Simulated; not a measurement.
Entries from a set of simulations; values are calculated unless marked as measured.

### BP (F-43m): phonons and vibrational spectra

It takes space group F-43m (No. 216, cubic). The conventional cell has a = 4.548 Å, b = 4.548 Å, c = 4.548 Å, α = 90.00°, β = 90.00°, γ = 90.00°. Nearest to B lie 4 P at 1.97 Å. Nearest to P lie 4 B at 1.97 Å. Farther neighbours are not listed.

```xyz
2
Lattice="0.0000 2.2742 2.2742 2.2742 0.0000 2.2742 2.2742 2.2742 0.0000" Properties=species:S:1:pos:R:3 pbc="T T T"
B     0.0000    0.0000    0.0000
P     1.1371    1.1371    1.1371
```

- method: DFT PBE, scalar-relativistic, plane waves, PAW
- program: unnamed code
- settings of one run: cutoff 420 eV, 10×10×10 k-mesh, fixed occupations
- cost: 3 runs, 8.6 s in all on 4 threads of Arm Neoverse V2, shared host (the runs of this entry)
- notes: With the macroscopic field of the longitudinal modes the top of the zone-centre spectrum lies at 804 cm⁻¹, against 800 cm⁻¹ without it. These are harmonic frequencies at zero temperature: anharmonic shifts, linewidths and thermal expansion are left out.
- space group after relaxation (within 0.01 Å): F-43m
- volume per atom: 11.8 Å³
- gap on the k-mesh: 1.25 eV
- highest optical mode at the zone centre (no LO-TO term): 800 cm⁻¹
- top of the zone-centre spectrum with the field: 804 cm⁻¹
- lowest optical zone-centre mode: 800 cm⁻¹
- mean high-frequency dielectric constant: 9.16
- mean static dielectric constant: 9.26
- largest Born charge (third of the trace): -0.492 e
- imaginary modes at Γ (the only wavevector solved): none

The structure is stable against zone-centre distortions, since no mode there is imaginary; other wavevectors were not solved, so zone-boundary instabilities are untested. Without the field, the optical modes at Γ form one degenerate level at 800 cm⁻¹.

[Logs are printed without paths, hosts, clocks, repeated set-up lines and the standing remarks that a program may print on its own settings, such as how far it seeks lower states.]

[Hosts, paths, dates, database ids (printed as entryN), source tags and the programs' standing remarks are cut or masked in the printed files.]
